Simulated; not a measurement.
**H_i (bond centre, by O) (+1) in a 80-atom cell of Al2O3 (R-3c)**

Wanted: the geometry of H_i (bond centre, by O) at charge +1 in Al2O3 (R-3c), and the states that it brings. We take a cell of 80 host atoms with 1 H put in.

Program: an electronic-structure code. Level of theory: plane-wave PAW DFT, PBEsol; relaxation and single points of a defect supercell at fixed charge in a uniform background. Results are calculated unless marked as measured.

## 1. Starting point

The cell holds 81 atoms: 32 Al, 48 O and 1 H. Cell: a = 10.280 Å, b = 10.280 Å, c = 10.280 Å, α = 55.3°, β = 55.3°, γ = 55.3°. It derives from Al2O3 (space group R-3c). Nearest the centre at fractional (0.526, 0.352, 0.449): H81 at 0.00 Å, Al2 at 0.93 Å, O49 at 0.93 Å, O18 at 2.13 Å, O47 at 2.19 Å, O26 at 2.24 Å, Al53 at 2.24 Å, O20 at 2.24 Å. The cell carries charge +1.

As a file:

```xyz
81
Lattice="4.7739 2.7562 8.6765 -4.7739 2.7562 8.6765 0.0000 -5.5124 8.6765" Properties=species:S:1:pos:R:3 pbc="T T T"
Al    0.0000    0.0000    8.4326
Al    0.0000    0.0000   11.0896
Al    0.0000    0.0000    1.9252
Al    0.0000    0.0000    4.5822
O     0.9268   -1.3781    5.4228
O     1.6569    0.1136    7.5920
O    -1.6569   -0.1136    5.4228
O     0.7301    1.4917    5.4228
O    -0.7301   -1.4917    7.5920
O    -0.9268    1.3781    7.5920
Al    0.0000   -2.7562   12.7708
Al    0.0000   -2.7562   15.4279
Al    0.0000   -2.7562    6.2634
Al    0.0000   -2.7562    8.9205
O     0.9268   -4.1343    9.7611
O     1.6569   -2.6426   11.9302
O    -1.6569   -2.8698    9.7611
O     0.7301   -1.2645    9.7611
O    -0.7301   -4.2479   11.9302
O    -0.9268   -1.3781   11.9302
Al   -2.3869    1.3781   12.7708
Al   -2.3869    1.3781   15.4279
Al   -2.3869    1.3781    6.2634
Al   -2.3869    1.3781    8.9205
O    -1.4601    0.0000    9.7611
O    -0.7301    1.4917   11.9302
O    -4.0438    1.2645    9.7611
O    -1.6569    2.8698    9.7611
O    -3.1170   -0.1136   11.9302
O    -3.3137    2.7562   11.9302
Al   -2.3869   -1.3781   17.1091
Al   -2.3869   -1.3781   19.7662
Al   -2.3869   -1.3781   10.6017
Al   -2.3869   -1.3781   13.2588
O    -1.4601   -2.7562   14.0994
O    -0.7301   -1.2645   16.2685
O    -4.0438   -1.4917   14.0994
O    -1.6569    0.1136   14.0994
O    -3.1170   -2.8698   16.2685
O    -3.3137    0.0000   16.2685
Al    2.3869    1.3781   12.7708
Al    2.3869    1.3781   15.4279
Al    2.3869    1.3781    6.2634
Al    2.3869    1.3781    8.9205
O     3.3137    0.0000    9.7611
O     4.0438    1.4917   11.9302
O     0.7301    1.2645    9.7611
O     3.1170    2.8698    9.7611
O     1.6569   -0.1136   11.9302
O     1.4601    2.7562   11.9302
Al    2.3869   -1.3781   17.1091
Al    2.3869   -1.3781   19.7662
Al    2.3869   -1.3781   10.6017
Al    2.3869   -1.3781   13.2588
O     3.3137   -2.7562   14.0994
O     4.0438   -1.2645   16.2685
O     0.7301   -1.4917   14.0994
O     3.1170    0.1136   14.0994
O     1.6569   -2.8698   16.2685
O     1.4601    0.0000   16.2685
Al    0.0000    2.7562   17.1091
Al    0.0000    2.7562   19.7662
Al    0.0000    2.7562   10.6017
Al    0.0000    2.7562   13.2588
O     0.9268    1.3781   14.0994
O     1.6569    2.8698   16.2685
O    -1.6569    2.6426   14.0994
O     0.7301    4.2479   14.0994
O    -0.7301    1.2645   16.2685
O    -0.9268    4.1343   16.2685
Al    0.0000    0.0000   21.4474
Al    0.0000    0.0000   24.1045
Al    0.0000    0.0000   14.9400
Al    0.0000    0.0000   17.5970
O     0.9268   -1.3781   18.4376
O     1.6569    0.1136   20.6068
O    -1.6569   -0.1136   18.4376
O     0.7301    1.4917   18.4376
O    -0.7301   -1.4917   20.6068
O    -0.9268    1.3781   20.6068
H     0.8281   -0.0562   11.5101
```

The host's dielectric constants go in as inputs: (3.30, 3.30, 3.26) for the electrons alone, (9.72, 9.72, 11.81) with the ions, computed on the host (DFPT, PBEsol).

The cell's shortest repeat is 9.5 Å.

## 2. Relaxing the atoms, PBEsol

The atoms start from small random displacements. Forces are taken at one point at (¼, ¼, ¼). The cell holds 1 electron fewer than the neutral one, with a uniform background that keeps it neutral on the whole.

The input, qp1.relax/input.yaml:

```yaml
crystal:
  lattice:
    - [2.38693371, 1.37809682, 4.33826903]
    - [-2.38693371, 1.37809682, 4.33826903]
    - [0.0, -2.75619364, 4.33826903]
  atoms:
    - { symbol: Al, position: [0.64792089, 0.64792089, 0.64792089] }
    - { symbol: Al, position: [0.85207911, 0.85207911, 0.85207911] }
    - { symbol: Al, position: [0.14792089, 0.14792089, 0.14792089] }
    - { symbol: Al, position: [0.35207911, 0.35207911, 0.35207911] }
    - { symbol: O, position: [0.44414023, 0.05585977, 0.75] }
    - { symbol: O, position: [0.94414023, 0.25, 0.55585977] }
    - { symbol: O, position: [0.05585977, 0.75, 0.44414023] }
    - { symbol: O, position: [0.75, 0.44414023, 0.05585977] }
    - { symbol: O, position: [0.25, 0.55585977, 0.94414023] }
    - { symbol: O, position: [0.55585977, 0.94414023, 0.25] }
  supercell: [2, 2, 2]
  defects:
    - { interstitial: { symbol: H, position: [0.525524, 0.35206, 0.448988] } }
total_charge: 1
basis:
  ecutwfc: 420
  xc_grid: 2
hamiltonian:
  xc: pbesol
kpoints:
  mp_grid: { grid: [1, 1, 1], shift: [0.25, 0.25, 0.25] }
scf:
  occupations: { method: fixed }
  max_iter: 80
output:
  forces: true
  charged_corrections: { epsilon: [3.3, 3.3, 3.26], static_epsilon: [9.72, 9.72, 11.81] }
relax:
  f_tol: 0.02
  max_steps: 80
  random_displacement: { seed: 7573 }
checkpoint:
  write: "../qp1.relax.run"
  compress: false
  write_wavefunctions: true
  write_every: 100000
```

On the command line:

```sh
> dft run input.yaml --threads 2 --pin off --max-ram 3768MiB --backend cpu --events-out ev --progress --plain --runs-dir out
```

Numbers of over 12 decimals in the logs are rounded to 6 here.

What it wrote:

```text
[... repeated set-up lines and file paths are left out, and long positions are rounded to six places ...]
Engine: dft, aarch64-unknown-linux-gnu
Pseudopotentials: kind: paw
Pseudopotential: Al, paw, valence charge 3, recommended cutoff 420 eV (normal), Al.paw
Pseudopotential: O, paw, valence charge 6, recommended cutoff 420 eV (normal), O.paw
Pseudopotential: H, paw, valence charge 1, recommended cutoff 420 eV (normal), H.paw
Functional definition: PBEsol
  exchange = pbesol_x
  correlation = pbesol_c
Crystal: 81 atoms, lattice volume = 684.980 Å³
Basis set: ecut = 420 eV, 13367 PW (Γ), exchange–correlation on 144×144×144 points (8 copies of the dense FFT grid, shifted against one another)
Bands: 273, of which v1, the nominal top of the filled ones, is band 192 counted from 1 (191 counted from 0)
Symmetry: 1 space group operations
k-points: 1
Non-local potential: Al, projectors of the file, l = 0: 2, l = 1: 2, l = 2: 1
Non-local potential: O, projectors of the file, l = 0: 2, l = 1: 2, l = 2: 1
Non-local potential: H, projectors of the file, l = 0: 2, l = 1: 1
PAW form: soft (Blöchl's): semilocal exchange-correlation on the pseudo side does not see the compensation charge
PAW frozen core: Al, regenerated for the run's functional, and the local potential with it (the file was generated under x = pbe(κ = 0.804, μ = 0.219515), c = pbe(β = 0.066725))
PAW frozen core: O, regenerated for the run's functional, and the local potential with it (the file was generated under x = pbe(κ = 0.804, μ = 0.219515), c = pbe(β = 0.066725))
PAW one-centre angular grid: Al, 110 points (default); XC on 64 Gauss nodes
PAW one-centre angular grid: O, 110 points (default); XC on 64 Gauss nodes
PAW one-centre angular grid: H, 110 points (default); XC on 64 Gauss nodes
Initial density: superposition of atomic densities (neutral atoms scaled as one to the charged cell's electrons: chi_scale 0, normalization atom), corrected by the library's trained network
Initial wavefunctions: pseudopotential atomic-orbital guess
Functional: x = pbesol(κ = 0.804, μ = 0.123457), c = pbesol(β = 0.046)
SCF iter   1: F=—  HF=-43844.712368 eV  |F-HF|=—  |Δ(HF+E_count)|=         —  Δρ=1.26e-2  dr2=1.11e0  ethr=1.77e-3  ⟨swp⟩=5.0  Hψ=890  notcnv=0  defer=79
preconditioner: auto → Resta (q_TF=auto, 2.477 Å⁻¹)  ε∞=3.6  [insulator: Δε(μ)=5.786 eV  Ē_g=17.392 eV  n_scr=174 (ndim 8)  ℏωp=27.8 eV  f_vac=0.000  ε∞_Penn≈3.6]
SCF iter   2: F=—  HF=-43844.376702 eV  |F-HF|=—  |Δ(HF+E_count)|=   3.36e-1  Δρ=3.50e-3  dr2=1.10e-1  ethr=2.89e-4  ⟨swp⟩=3.0  Hψ=477  notcnv=0  defer=79
SCF iter   3: F=—  HF=-43844.344842 eV  |F-HF|=—  |Δ(HF+E_count)|=   3.19e-2  Δρ=1.65e-3  dr2=2.52e-2  ethr=2.86e-5  ⟨swp⟩=3.0  Hψ=394  notcnv=0  defer=79
SCF iter   4: F=—  HF=-43844.335932 eV  |F-HF|=—  |Δ(HF+E_count)|=   8.91e-3  Δρ=4.84e-4  dr2=1.15e-3  ethr=6.56e-6  ⟨swp⟩=3.0  Hψ=477  notcnv=0  defer=79
SCF iter   5: F=—  HF=-43844.336223 eV  |F-HF|=—  |Δ(HF+E_count)|=   2.91e-4  Δρ=2.76e-4  dr2=3.89e-4  ethr=2.99e-7  ⟨swp⟩=3.0  Hψ=392  notcnv=0  defer=79
SCF iter   6: F=-43844.336125 eV  HF=-43844.336125 eV  |F-HF|=1.42e-8  |Δ(HF+E_count)|=   9.82e-5  Δρ=4.27e-5  dr2=6.87e-6  ethr=2.60e-9  ⟨swp⟩=3.0  Hψ=1003  notcnv=0
SCF 1 converged in 6 iterations: F = -43844.336125 eV  dr2 = 6.87e-6
  greatest PAW one-centre occupation: 0.875 electrons in one spin orbital (limit 2), on the O atom at site 48 (counted from 0), in its partial waves of l = 0
relax step   1: F+E_penalty+E_count = -43844.33612460 eV  Δ(F+E_penalty+E_count) = +0.000e0 eV  max|allowed force component| = 2.064e1 eV/Å  Δτ_max = 0.0000 Å  (6 SCF iters, dr2 threshold 1.00e-5 eV, accepted)
[... the SCF cycles and remarks between the steps are left out from here to the last step ...]
relax step   2: F+E_penalty+E_count = -43849.54967191 eV  Δ(F+E_penalty+E_count) = -5.214e0 eV  max|allowed force component| = 1.170e1 eV/Å  Δτ_max = 0.1138 Å  (6 SCF iters, dr2 threshold 1.00e-4 eV, accepted)
relax step   3: F+E_penalty+E_count = -43852.77043459 eV  Δ(F+E_penalty+E_count) = -3.221e0 eV  max|allowed force component| = 3.182e0 eV/Å  Δτ_max = 0.1955 Å  (6 SCF iters, dr2 threshold 1.00e-4 eV, accepted)
relax step   4: F+E_penalty+E_count = -43853.48537265 eV  Δ(F+E_penalty+E_count) = -7.149e-1 eV  max|allowed force component| = 1.496e0 eV/Å  Δτ_max = 0.2000 Å  (5 SCF iters, dr2 threshold 1.00e-4 eV, accepted)
relax step   5: F+E_penalty+E_count = -43853.90263423 eV  Δ(F+E_penalty+E_count) = -4.173e-1 eV  max|allowed force component| = 1.567e0 eV/Å  Δτ_max = 0.2000 Å  (5 SCF iters, dr2 threshold 1.00e-4 eV, accepted)
relax step   6: F+E_penalty+E_count = -43854.28537302 eV  Δ(F+E_penalty+E_count) = -3.827e-1 eV  max|allowed force component| = 1.397e0 eV/Å  Δτ_max = 0.2000 Å  (5 SCF iters, dr2 threshold 1.00e-4 eV, accepted)
relax step   7: F+E_penalty+E_count = -43854.62946761 eV  Δ(F+E_penalty+E_count) = -3.441e-1 eV  max|allowed force component| = 1.743e0 eV/Å  Δτ_max = 0.1951 Å  (5 SCF iters, dr2 threshold 1.00e-4 eV, accepted)
relax step   8: F+E_penalty+E_count = -43854.98020387 eV  Δ(F+E_penalty+E_count) = -3.507e-1 eV  max|allowed force component| = 1.644e0 eV/Å  Δτ_max = 0.2000 Å  (5 SCF iters, dr2 threshold 1.00e-4 eV, accepted)
relax step   9: F+E_penalty+E_count = -43855.25188627 eV  Δ(F+E_penalty+E_count) = -2.717e-1 eV  max|allowed force component| = 3.790e-1 eV/Å  Δτ_max = 0.2000 Å  (5 SCF iters, dr2 threshold 1.00e-4 eV, accepted)
relax step  10: F+E_penalty+E_count = -43855.27093503 eV  Δ(F+E_penalty+E_count) = -1.905e-2 eV  max|allowed force component| = 8.961e-2 eV/Å  Δτ_max = 0.0692 Å  (5 SCF iters, dr2 threshold 8.98e-6 eV, accepted)
relax step  11: F+E_penalty+E_count = -43855.27261019 eV  Δ(F+E_penalty+E_count) = -1.675e-3 eV  max|allowed force component| = 3.588e-2 eV/Å  Δτ_max = 0.0305 Å  (5 SCF iters, dr2 threshold 5.02e-7 eV, accepted)
SCF iter   1: F=—  HF=-43855.272148 eV  |F-HF|=—  |Δ(HF+E_count)|=         —  Δρ=8.60e-5  dr2=3.68e-5  ethr=4.51e-8  ⟨swp⟩=4.0  Hψ=534  notcnv=0  defer=79
SCF iter   2: F=—  HF=-43855.272681 eV  |F-HF|=—  |Δ(HF+E_count)|=   5.33e-4  Δρ=4.17e-5  dr2=8.54e-6  ethr=9.59e-9  ⟨swp⟩=2.0  Hψ=457  notcnv=0  defer=79
SCF iter   3: F=—  HF=-43855.272679 eV  |F-HF|=—  |Δ(HF+E_count)|=   2.37e-6  Δρ=1.40e-5  dr2=9.60e-7  ethr=2.22e-9  ⟨swp⟩=2.0  Hψ=388  notcnv=0  defer=79
SCF iter   4: F=-43855.272678 eV  HF=-43855.272678 eV  |F-HF|=1.14e-8  |Δ(HF+E_count)|=   2.31e-7  Δρ=3.39e-6  dr2=4.97e-8  ethr=2.60e-11  ⟨swp⟩=3.0  Hψ=1001  notcnv=0
SCF 12 converged in 4 iterations: F = -43855.272678 eV  dr2 = 4.97e-8
relax step  12: F+E_penalty+E_count = -43855.27267845 eV  Δ(F+E_penalty+E_count) = -6.827e-5 eV  max|allowed force component| = 4.503e-3 eV/Å  Δτ_max = 0.0019 Å  (4 SCF iters, accepted)
NSCF: frozen V_eff on 1 k-points
the band table was solved once a step of the walk had ended and its energy, with any forces and stress, was formed, with the checks that follow a solve (1401 applications of the Hamiltonian). They found nothing against the state; [...]
SCF converged after 4 iterations
Free energy (F): -43855.272678 eV
Harris-Foulkes:  -43855.272678 eV  (|F-HF|=1.14e-8)
Internal energy: -43855.272678 eV  (E = F + TS)
E sigma→0 (E₀):  -43855.272678 eV
Fermi energy:    7.528350 eV
--- Per-component energies (eV) ---
  E_band       = 461.122746
  E_kinetic    = 9428.395506
  E_local      = -15839.790937  (includes V_loc(G=0)·N_el)
  E_nonlocal   = 2611.726645
  E_hartree    = 5833.135870
  E_xc         = -4846.727030
  E_vxc        = -5540.971885  (∫ρ·V_xc dr)
  E_paw        = -21894.350651  (= ΣΔE_a)
  E_vpaw       = -1864.627543  (= ΣTr[D̂ρ^β])
  E_aug_tail   = 0.120023  (compensation charges beyond the density's cutoff)
  E_ewald      = -19150.088373
  E_core_change = 2.306268  (= ΣΔE_core)
  E_smearing   = -0.000000  (= −TS)
  E_closure    = -0.000000  (closes the sum)
  E_deformation_potential = 18.625975  (in the stress; not in F)
  Σ components = -43855.272678   (vs F -43855.272678, Δ=0.00e0)
--- Forces (eV/Å), atoms counted from 1 ---
  atom   1  Al     0.00009881    -0.00022320    -0.00076042
  atom   2  Al     0.00311285    -0.00058973     0.00179301
  [... 15 atoms left out ...]
  atom  18  O     -0.00021736     0.00075599    -0.00001578
  [... 1 atom left out ...]
  atom  20  O     -0.00042312    -0.00000148     0.00015177
  [... 5 atoms left out ...]
  atom  26  O      0.00029857    -0.00011692    -0.00010492
  [... 14 atoms left out ...]
  atom  41  Al    -0.00054013     0.00035904    -0.00025762
  [... 5 atoms left out ...]
  atom  47  O     -0.00072101    -0.00033596     0.00027607
  [... 1 atom left out ...]
  atom  49  O     -0.00450337    -0.00118002     0.00094371
  [... 3 atoms left out ...]
  atom  53  Al    -0.00134319     0.00106381     0.00191716
  atom  54  Al    -0.00182539     0.00137101    -0.00041685
  [... 26 atoms left out ...]
  atom  81  H      0.00319884    -0.00125735    -0.00262746
  max |Σ_I F_I| component: 4.05e-5 eV/Å
--- Charged-cell corrections in eV (Makov–Payne, q = +1.000 e, ε = [9.720, 9.720, 11.810]) ---
  F (periodic)     = -43855.272678  (uncorrected; the corrections below are reported, never added to it)
  E_corr1          = +0.227441  (monopole, q²α_M/2ε̄L, of the cell on which ε is isotropic)
  F Makov-Payne    = -43855.045237  (F + E_corr1; no measured alignment; for a localised charge, not one spread in a band: unchecked)
  no potential alignment in this run, which stands beside a crystal: run the host's input off dft write-host-input, and read the two finished runs by dft place-levels (neither reads a slab, a wire or a sheet, whose cell leaves a vacuum)
--- Band table (eV) ---
  k-point 0: bands = ["-12.2492", "-11.3541", "-10.8999", "-10.5421", [... 265 left out ...] "20.6178", "20.6374", "20.6879", "20.7157"]
--- Relaxed structure (12 steps of the walk, 12 accepted, 0 SCFs on fresh bases) ---
  F+E_penalty+E_count = -43855.27267845 eV   max|allowed force component| = 4.503e-3 eV/Å
  atoms:
    - { symbol: Al, position: [0.321463, 0.321365, 0.321475] }
    - { symbol: Al, position: [0.411938, 0.433486, 0.416897] }
    [... 15 atoms left out ...]
    - { symbol: O, position: [0.374997, 0.222197, 0.526232] }
    [... 1 atom left out ...]
    - { symbol: O, position: [0.279392, 0.470654, 0.621314] }
    [... 5 atoms left out ...]
    - { symbol: O, position: [0.469853, 0.625125, 0.276447] }
    [... 14 atoms left out ...]
    - { symbol: Al, position: [0.834274, 0.326496, 0.315328] }
    [... 5 atoms left out ...]
    - { symbol: O, position: [0.525172, 0.375931, 0.220478] }
    [... 1 atom left out ...]
    - { symbol: O, position: [0.617979, 0.298582, 0.465261] }
    [... 3 atoms left out ...]
    - { symbol: Al, position: [0.568581, 0.068079, 0.579567] }
    - { symbol: Al, position: [0.685783, 0.160329, 0.687993] }
    [... 26 atoms left out ...]
    - { symbol: H, position: [0.568337, 0.373259, 0.530013] }
```

The job ended after 2.4 min (2 threads of Arm Neoverse V2, shared host; peak memory 1.4 GiB).

Relaxation path:

```
step  energy less that of the first step (eV)  largest force component (eV/Å)
   1                                   0.0000                         20.6430
   2                                  -5.2135                         11.7000
   3                                  -8.4343                          3.1821
   4                                  -9.1492                          1.4956
   5                                  -9.5665                          1.5671
   6                                  -9.9492                          1.3971
   7                                 -10.2933                          1.7434
   8                                 -10.6441                          1.6438
   9                                 -10.9158                          0.3790
  10                                 -10.9348                          0.0896
  11                                 -10.9365                          0.0359
  12                                 -10.9366                          0.0045
```

The atoms that moved most (Å, from the sites as typed, ahead of the random displacement, the mean shift of all atoms taken out):

```
atom      dx      dy      dz  length
 H81   0.100  -0.268   1.257   1.289
 Al2  -0.106   0.034  -0.139   0.178
 O49  -0.135   0.077   0.058   0.166
Al54   0.118  -0.080   0.050   0.152
 O57   0.036   0.076  -0.083   0.118
Al41   0.034   0.085   0.035   0.098
Al53  -0.001  -0.060  -0.051   0.078
 Al1  -0.003   0.002  -0.067   0.067
```

The largest force component ends at 0.0045 eV/Å, within the tolerance of 0.02 eV/Å. The energy fell by 10.94 eV, counted from the randomly displaced start.

Neighbours of H81 at the end:

```
atom  distance (Å)
 O49         1.021
 O57         1.667
Al54         2.017
 Al2         2.120
 O65         2.166
 O20         2.285
Al41         2.329
Al73         2.418
```

(Part 1 of 2 ends here.)

[Logs are printed without paths, hosts, clocks, repeated set-up lines and the standing remarks that a program may print on its own settings, such as how far it seeks lower states.]

[Hosts, paths, dates, database ids (printed as entryN), source tags and the programs' standing remarks are cut or masked in the printed files.]

[A defect's name tells the site on which it was built; relaxed atoms can leave that site.]

[For some hosts the program warned that the k-mesh of the response run may be too coarse for force constants and the static dielectric constant; such warnings are not shown here.]
